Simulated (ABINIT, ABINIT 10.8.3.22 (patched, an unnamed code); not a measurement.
# AlGaN2 (P3m1): G0W0 on several meshes in ABINIT

Aim: the GW shift of AlGaN2 (P3m1) against the k mesh.

Calculated with ABINIT 10.8.3.22 (patched build); LDA and many-body steps on it, plane waves.

## Step 1: Set-up

The structure is trigonal, space group P3m1 (No. 156). The conventional cell has a = 3.145 Å, b = 3.145 Å, c = 5.097 Å, α = 90.00°, β = 90.00°, γ = 120.00°. Nearest to Al lie 4 N at 1.89 to 1.90 Å. Ga has 4 N at 1.93 to 1.96 Å nearest. Nearest to N lie 3 Al at 1.90 Å and 1 Ga at 1.96 Å. Nearest to N lie 1 Al at 1.89 Å and 3 Ga at 1.93 Å. Farther neighbours and most contacts between anions are not listed.

The cell and positions are those that the Materials Project relaxed with its own functionals (PBE, PBE+U or r2SCAN), kept fixed.

## Step 2: Empty states on the mesh, 3×3×2 mesh, 91 bands

This step: ABINIT 10.8.3.22 (patched build); DFT, LDA, plane waves, norm-conserving pseudopotentials.

The sums over transitions need many empty states on a uniform mesh; this step solves for them.

File run.abi:

```
acell 3*1.0 Angstrom
rprim 
  3.145282644058 -0.000000000015 0.000000000000
  -1.572641322016 2.723894671844 0.000000000000
  0.000000000000 0.000000000000 5.096893730000
ntypat 3
znucl 13 31 7
natom 4
typat 1 2 3 3
xred 
  0.000000000000 0.000000000000 0.999263770000
  0.666666666667 0.333333333333 0.497174210000
  0.666666666667 0.333333333333 0.111803640000
  0.000000000000 0.000000000000 0.628158390000
pp_dirpath "pseudos"
pseudos "Al.upf, Ga.upf, N.upf"
ecut 36
ngkpt 3 3 2
nshiftk 1
shiftk 0 0 0
kptopt 1
chksymbreak 0
iscf -2
irdden 1
istwfk *1
nband 91
nbdbuf 8
tolwfr 1e-09
nstep 60
prtvol 0
indata_prefix "in"
outdata_prefix "out"
tmpdata_prefix "tmp"
```

Launch:

```console
$ abinit run.abi > log
```

Numbers of over 12 decimals in the logs are rounded to 6 here.

The program printed:

```text
.Version 10.8.3.22 of ABINIT. v10.8.2 released Aug 2026.

 Symmetries : space group P3 m 1 (#156); Bravais hP (primitive hexag.)
[... echo of the input left out ...]
== DATASET  1 ==================================================================
-   mpi_nproc: 1, omp_nthreads: -1 (-1 if OMP is not activated)

--- !DatasetInfo
iteration_state: {dtset: 1, }
dimensions: {natom: 4, nkpt: 6, mband: 91, nsppol: 1, nspinor: 1, nspden: 1, mpw: 3066, }
cutoff_energies: {ecut:  36.0, pawecutdg:  -1.0, }
[...]
2.51224    2.57121    2.58792    2.58792    2.60946    2.62896    2.62896    2.69460
   2.74802    2.74802    2.75007    2.77969    2.77969    2.80677    2.80678    2.80978
   2.82207    2.84261    2.84355
 prteigrs : prtvol=0 or 1, do not print more k-points.

== END DATASET(S) ==============================================================
================================================================================

 -outvars: echo values of variables after computation  --------
            nband          91
             nkpt           6
          spgroup         156
 [... the other variables as echoed above ...]

 Calculation completed.
```

Wall time 68 s (1 MPI rank of Arm Neoverse N1, shared host); peak memory 0.09 GiB.

Numbers from this step:

| Property | Result |
| --- | --- |
| gap | 2.921 eV |
| k of the valence top | 0, 0, 0 |
| k of the conduction bottom | 0, 0, 0 |
| least direct gap | 2.921 eV |
| k points computed | 6 |
| lowest point of the top converged band, above the valence top | 69.1390 eV |

On this mesh the gap is 2.921 eV.

The density comes from a self-consistent run that is not shown.

## Step 3: Screening, 3×3×2 mesh, 41 bands, screening to 114.3 eV

The RPA dielectric matrix is built and inverted for each q.

This step: RPA screening on LDA, plane waves, norm-conserving pseudopotentials.

run.abi, as its differences from that of step 2:

```diff
@@ -22,10 +22,11 @@
 chksymbreak 0
-iscf -2
-irdden 1
 istwfk *1
-nband 91
-nbdbuf 8
-tolwfr 1e-09
-nstep 60
-prtvol 0
+occopt 1
+irdwfk 1
+optdriver 3
+nband 41
+ecuteps 4.2
+inclvkb 2
+awtr 1
+symchi 1
 indata_prefix "in"
```

Launch:

```console
$ abinit run.abi > log
```

The program printed:

```text
.Version 10.8.3.22 of ABINIT. v10.8.2 released Aug 2026.

 Symmetries : space group P3 m 1 (#156); Bravais hP (primitive hexag.)
[... echo of the input left out ...]
== DATASET  1 ==================================================================
-   mpi_nproc: 1, omp_nthreads: -1 (-1 if OMP is not activated)

--- !DatasetInfo
iteration_state: {dtset: 1, }
dimensions: {natom: 4, nkpt: 6, mband: 41, nsppol: 1, nspinor: 1, nspden: 1, mpw: 3066, }
cutoff_energies: {ecut:  36.0, pawecutdg:  -1.0, }
electrons: {nelect:   2.60000000E+01, charge:   0.00000000E+00, occopt:   1.00000000E+00, tsmear:   1.00000000E-02, }

 SCREENING: Calculation of the susceptibility and dielectric matrices

 Based on a program developped by R.W. Godby, V. Olevano, G. Onida, and L. Reining.
 Incorporated in ABINIT by V. Olevano, G.-M. Rignanese, and M. Torrent.
.Using double precision arithmetic ; gwpc =  8

[... cell and pseudopotentials left out ...]
--------------------------------------------------------------------------------

 ==== K-mesh for the wavefunctions ====
 Number of points in the irreducible wedge :     6
[... list of points left out ...]
 Together with  6 symmetry operations and time-reversal symmetry
 yields    18 points in the full Brillouin Zone.

 ==== Q-mesh for the screening function ====
 Number of points in the irreducible wedge :     6
[... list of points left out ...]
 Together with  6 symmetry operations and time-reversal symmetry
 yields    18 points in the full Brillouin Zone.

 setmesh: FFT mesh size selected  =    20x   20x   36
          total number of points  =        14400

 vcoul_init : cutoff-mode = AUXILIARY_FUNCTION
 q-points for optical limit:   1
     1)      0.000010    0.000020    0.000030

- screening: taking advantage of time-reversal symmetry
- Maximum band index for partially occupied states nbvw = 13
- Remaining bands to be divided among processors   nbcw = 28
- Number of bands treated by each node ~28

 Number of electrons calculated from density =   26.0000; Expected =   26.0000
 average of density, n =  0.088231
 r_s =    1.3935
 omega_plasma =   28.6527 [eV]

 calculating chi0 at frequencies [eV] :
  1    0.000000E+00    0.000000E+00
  2    0.000000E+00    2.865274E+01

--------------------------------------------------------------------------------
  q-point number  1        q = ( 0.000000, 0.000000, 0.000000) [r.l.u.]
--------------------------------------------------------------------------------
[... chi0 elements left out ...]
 For q-point:  0.000010 0.000020 0.000030
  dielectric constant =   6.6004
  dielectric constant without local fields =   7.1220

  Average fulfillment of the sum rule on Im[epsilon] for q-point    1 :     35.48  [%]
[... wings left out ...]
  q-point number  2        q = ( 0.333333, 0.000000, 0.000000) [r.l.u.]
--------------------------------------------------------------------------------
[... chi0 elements left out ...]
  Average fulfillment of the sum rule on Im[epsilon] for q-point    2 :     43.51  [%]

 [... 4 further q-points ...]
```

Wall time 17 s (1 MPI rank); peak memory 0.15 GiB.

Numbers from this step:

```
ε∞ with local fields, on this mesh, along the program's q direction : 6.600
the same without local fields                                       : 7.122
plasma frequency                                                    : 28.65 eV
plane waves in the screening matrix                                 : 135
```

Local fields lower ε∞ by 7 %. On a Γ-centred mesh this coarse the value itself is usually too large, while a short band sum pulls it down.

## Step 4: 3×3×2

The self-energy is evaluated for the states that the input lists, and the levels follow from it, in one-shot runs by the linearised quasiparticle equation.

This step: G0W0 on LDA, plane waves, norm-conserving pseudopotentials.

run.abi, as its differences from that of step 3:

```diff
@@ -25,8 +25,15 @@
 irdwfk 1
-optdriver 3
+optdriver 4
 nband 41
+gwcalctyp 0
+ecutsigx 36
+symsigma 1
+nkptgw 1
+kptgw 
+  0.0000000000 0.0000000000 0.0000000000
+bdgw 
+  12 15
 ecuteps 4.2
-inclvkb 2
-awtr 1
-symchi 1
+irdscr 1
+ppmodel 1
 indata_prefix "in"
```

Launch:

```console
$ abinit run.abi > log
```

The program printed:

```text
.Version 10.8.3.22 of ABINIT. v10.8.2 released Aug 2026.

 Symmetries : space group P3 m 1 (#156); Bravais hP (primitive hexag.)
[... echo of the input left out ...]
== DATASET  1 ==================================================================
-   mpi_nproc: 1, omp_nthreads: -1 (-1 if OMP is not activated)

--- !DatasetInfo
iteration_state: {dtset: 1, }
dimensions: {natom: 4, nkpt: 6, mband: 41, nsppol: 1, nspinor: 1, nspden: 1, mpw: 3066, }
cutoff_energies: {ecut:  36.0, pawecutdg:  -1.0, }
electrons: {nelect:   2.60000000E+01, charge:   0.00000000E+00, occopt:   1.00000000E+00, tsmear:   1.00000000E-02, }

 SIGMA: Calculation of the GW corrections

 Based on a program developped by R.W. Godby, V. Olevano, G. Onida, and L. Reining.
 Incorporated in ABINIT by V. Olevano, G.-M. Rignanese, and M. Torrent.
.Using double precision arithmetic ; gwpc =  8

[... cell and pseudopotentials left out ...]
--------------------------------------------------------------------------------

 ==== K-mesh for the wavefunctions ====
 Number of points in the irreducible wedge :     6
[... list of points left out ...]
 Together with  6 symmetry operations and time-reversal symmetry
 yields    18 points in the full Brillouin Zone.

 ==== Q-mesh for screening function ====
 Number of points in the irreducible wedge :     6
[... list of points left out ...]
 Together with  6 symmetry operations and time-reversal symmetry
 yields    18 points in the full Brillouin Zone.

 vcoul_init : cutoff-mode = AUXILIARY_FUNCTION
 q-points for optical limit:   1
     1)      0.000010    0.000020    0.000030
 setmesh: FFT mesh size selected  =    27x   27x   54
          total number of points  =        39366

 Number of electrons calculated from density =   26.0000; Expected =   26.0000
 average of density, n =  0.088231
 r_s =    1.3935
 omega_plasma =   28.6527 [eV]

 === KS Band Gaps ===
  >>>> For spin  1
   Minimum direct gap =   2.9210 [eV], located at k-point      :   0.0000  0.0000  0.0000
   Fundamental gap    =   2.9210 [eV], Top of valence bands at :   0.0000  0.0000  0.0000
                                       Bottom of conduction at :   0.0000  0.0000  0.0000
 SIGMA fundamental parameters:
 PLASMON POLE MODEL  1
 number of plane-waves for SigmaX                 3027
 number of plane-waves for SigmaC and W            135
 number of plane-waves for wavefunctions          3027
 number of bands                                    41
 number of independent spin polarizations            1
 number of spinorial components                      1
 number of k-points in IBZ                           6
 number of q-points in IBZ                           6
 number of symmetry operations                       6
 number of k-points in BZ                           18
 number of q-points in BZ                           18
 number of frequencies for dSigma/dE                 9
 frequency step for dSigma/dE [eV]                0.25
 number of omega for Sigma on real axis              0
 max omega for Sigma on real axis  [eV]           0.00
 zcut for avoiding poles [eV]                     0.10

 EPSILON^-1 parameters (SCR file):
 dimension of the eps^-1 matrix on file            135
 dimension of the eps^-1 matrix used               135
 number of plane-waves for wavefunctions          3027
 number of bands                                    41
 number of q-points in IBZ                           6
 number of frequencies                               2
 number of real frequencies                          1
 number of imag frequencies                          1

 matrix elements of self-energy operator (all in [eV])

 Perturbative Calculation

--- !SelfEnergy_ee
iteration_state: {dtset: 1, }
kpoint     : [   0.000,    0.000,    0.000, ]
spin       : 1
KS_gap     :    2.921
QP_gap     :    3.794
Delta_QP_KS:    0.873
data: !SigmaeeData |
     Band     E0 <VxcDFT>   SigX SigC(E0)      Z dSigC/dE  Sig(E)    E-E0       E
       12   5.381 -17.816 -21.198   3.856   0.794  -0.259 -17.439   0.377   5.758
       13   5.381 -17.816 -21.198   3.856   0.794  -0.259 -17.439   0.377   5.758
       14   8.302 -13.907  -9.027  -3.349   0.817  -0.224 -12.656   1.250   9.553
       15  10.864 -12.213  -6.717  -3.856   0.828  -0.208 -10.856   1.358  12.222

== END DATASET(S) ==============================================================
================================================================================

 -outvars: echo values of variables after computation  --------
           etotal      0.0000000000E+00
            nband          41
             nkpt           6
          spgroup         156
 [... the other variables as echoed above ...]

 Calculation completed.
```

The job ended after 6.2 s (1 MPI rank; peak memory 0.16 GiB).

Numbers from this step:

- G0W0 gap on the points computed: 3.795 eV
- starting gap on the mesh: 2.921 eV
- k of the valence top: 0, 0, 0
- k of the conduction bottom: 0, 0, 0
- Z at the valence top: 0.794
- Z at the conduction bottom: 0.817
- least direct G0W0 gap on the computed points: 3.795 eV

The gap on the mesh goes from 2.92 eV to 3.80 eV, a correction of +0.87 eV.

## Step 5: Empty states on the mesh, 6×6×4 mesh, 45 bands

This step: DFT, LDA, plane waves, norm-conserving pseudopotentials.

run.abi, as its differences from that of step 4:

```diff
@@ -17,3 +17,3 @@
 ecut 36
-ngkpt 3 3 2
+ngkpt 6 6 4
 nshiftk 1
@@ -22,18 +22,10 @@
 chksymbreak 0
+iscf -2
+irdden 1
 istwfk *1
-occopt 1
-irdwfk 1
-optdriver 4
-nband 41
-gwcalctyp 0
-ecutsigx 36
-symsigma 1
-nkptgw 1
-kptgw 
-  0.0000000000 0.0000000000 0.0000000000
-bdgw 
-  12 15
-ecuteps 4.2
-irdscr 1
-ppmodel 1
+nband 45
+nbdbuf 4
+tolwfr 1e-09
+nstep 60
+prtvol 0
 indata_prefix "in"
```

Launch:

```console
$ abinit run.abi > log
```

The program printed:

```text
.Version 10.8.3.22 of ABINIT. v10.8.2 released Aug 2026.

 Symmetries : space group P3 m 1 (#156); Bravais hP (primitive hexag.)
[... echo of the input left out ...]
== DATASET  1 ==================================================================
-   mpi_nproc: 1, omp_nthreads: -1 (-1 if OMP is not activated)

--- !DatasetInfo
iteration_state: {dtset: 1, }
dimensions: {natom: 4, nkpt: 24, mband: 45, nsppol: 1, nspinor: 1, nspden: 1, mpw: 3066, }
cutoff_energies: {ecut:  36.0, pawecutdg:  -1.0, }
[...]
0.84156    0.84156    0.87230    0.93739    1.03317    1.05083    1.05083    1.19959
   1.19959    1.21708    1.29836    1.30187    1.30187    1.42375    1.42375    1.50628
   1.56083    1.56083    1.56406    1.57953    1.57953
 prteigrs : prtvol=0 or 1, do not print more k-points.

== END DATASET(S) ==============================================================
================================================================================

 -outvars: echo values of variables after computation  --------
            nband          45
             nkpt          24
          spgroup         156
 [... the other variables as echoed above ...]

 Calculation completed.
```

Elapsed: 1.8 min, on 1 MPI rank; peak memory 0.11 GiB.

This step gave:

```yaml
gap: 2.921 eV
k_of_the_valence_top: 0, 0, 0
k_of_the_conduction_bottom: 0, 0, 0
least_direct_gap: 2.921 eV
k_points_computed: 24
lowest_point_of_the_top_converged_band_above_the_valence_top: 33.90 eV
```

On this mesh the gap is 2.921 eV.

## Step 6: Screening, 6×6×4 mesh, 41 bands, screening to 114.3 eV

This step: RPA screening on LDA, plane waves, norm-conserving pseudopotentials.

run.abi, as its differences from that of step 5:

```diff
@@ -22,10 +22,11 @@
 chksymbreak 0
-iscf -2
-irdden 1
 istwfk *1
-nband 45
-nbdbuf 4
-tolwfr 1e-09
-nstep 60
-prtvol 0
+occopt 1
+irdwfk 1
+optdriver 3
+nband 41
+ecuteps 4.2
+inclvkb 2
+awtr 1
+symchi 1
 indata_prefix "in"
```

Launch:

```console
$ abinit run.abi > log
```

The program printed:

```text
.Version 10.8.3.22 of ABINIT. v10.8.2 released Aug 2026.

 Symmetries : space group P3 m 1 (#156); Bravais hP (primitive hexag.)
[... echo of the input left out ...]
== DATASET  1 ==================================================================
-   mpi_nproc: 1, omp_nthreads: -1 (-1 if OMP is not activated)

--- !DatasetInfo
iteration_state: {dtset: 1, }
dimensions: {natom: 4, nkpt: 24, mband: 41, nsppol: 1, nspinor: 1, nspden: 1, mpw: 3066, }
cutoff_energies: {ecut:  36.0, pawecutdg:  -1.0, }
electrons: {nelect:   2.60000000E+01, charge:   0.00000000E+00, occopt:   1.00000000E+00, tsmear:   1.00000000E-02, }

 SCREENING: Calculation of the susceptibility and dielectric matrices

 Based on a program developped by R.W. Godby, V. Olevano, G. Onida, and L. Reining.
 Incorporated in ABINIT by V. Olevano, G.-M. Rignanese, and M. Torrent.
.Using double precision arithmetic ; gwpc =  8

[... cell and pseudopotentials left out ...]
--------------------------------------------------------------------------------

 ==== K-mesh for the wavefunctions ====
 Number of points in the irreducible wedge :    24
[... list of points left out ...]
 Together with  6 symmetry operations and time-reversal symmetry
 yields   144 points in the full Brillouin Zone.

 ==== Q-mesh for the screening function ====
 Number of points in the irreducible wedge :    24
[... list of points left out ...]
 Together with  6 symmetry operations and time-reversal symmetry
 yields   144 points in the full Brillouin Zone.

 setmesh: FFT mesh size selected  =    20x   20x   36
          total number of points  =        14400

 vcoul_init : cutoff-mode = AUXILIARY_FUNCTION
 q-points for optical limit:   1
     1)      0.000010    0.000020    0.000030

- screening: taking advantage of time-reversal symmetry
- Maximum band index for partially occupied states nbvw = 13
- Remaining bands to be divided among processors   nbcw = 28
- Number of bands treated by each node ~28

 Number of electrons calculated from density =   26.0000; Expected =   26.0000
 average of density, n =  0.088231
 r_s =    1.3935
 omega_plasma =   28.6527 [eV]

 calculating chi0 at frequencies [eV] :
  1    0.000000E+00    0.000000E+00
  2    0.000000E+00    2.865274E+01

--------------------------------------------------------------------------------
  q-point number  1        q = ( 0.000000, 0.000000, 0.000000) [r.l.u.]
--------------------------------------------------------------------------------
[... chi0 elements left out ...]
 For q-point:  0.000010 0.000020 0.000030
  dielectric constant =   4.9842
  dielectric constant without local fields =   5.3945

  Average fulfillment of the sum rule on Im[epsilon] for q-point    1 :     35.57  [%]
[... wings left out ...]
  q-point number  2        q = ( 0.166667, 0.000000, 0.000000) [r.l.u.]
--------------------------------------------------------------------------------
[... chi0 elements left out ...]
  Average fulfillment of the sum rule on Im[epsilon] for q-point    2 :     52.04  [%]

 [... 22 further q-points ...]
```

Elapsed: 4.8 min, on 1 MPI rank; peak memory 0.44 GiB.

Numbers from this step:

* ε∞ with local fields, on this mesh, along the program's q direction: 4.984
* the same without local fields: 5.394
* plasma frequency: 28.65 eV
* plane waves in the screening matrix: 135

(Continued in part 2 of 2.)

[Paths, hosts, dates, memory and timing lines, banners, echoed tables and standing remarks are left out of the program output.]

[Logs are printed without paths, hosts, clocks, repeated set-up lines and the standing remarks that a program may print on its own settings, such as how far it seeks lower states.]

[Runs of the session that timed out or met a known fault of the program may be left out.]

[Hosts, paths, dates, database ids (printed as entryN), source tags and the programs' standing remarks are cut or masked in the printed files.]

[G0W0 gaps are taken among the corrected bands and points alone; a level outside them can change the order at an edge.]

[Where the unnamed code stands beside ABINIT at settings called matched, ABINIT's density can come from a denser mesh and the files from another edition; pairs whose starting gaps differed by over 0.03 eV were left out, so agreement reads better than it is.]
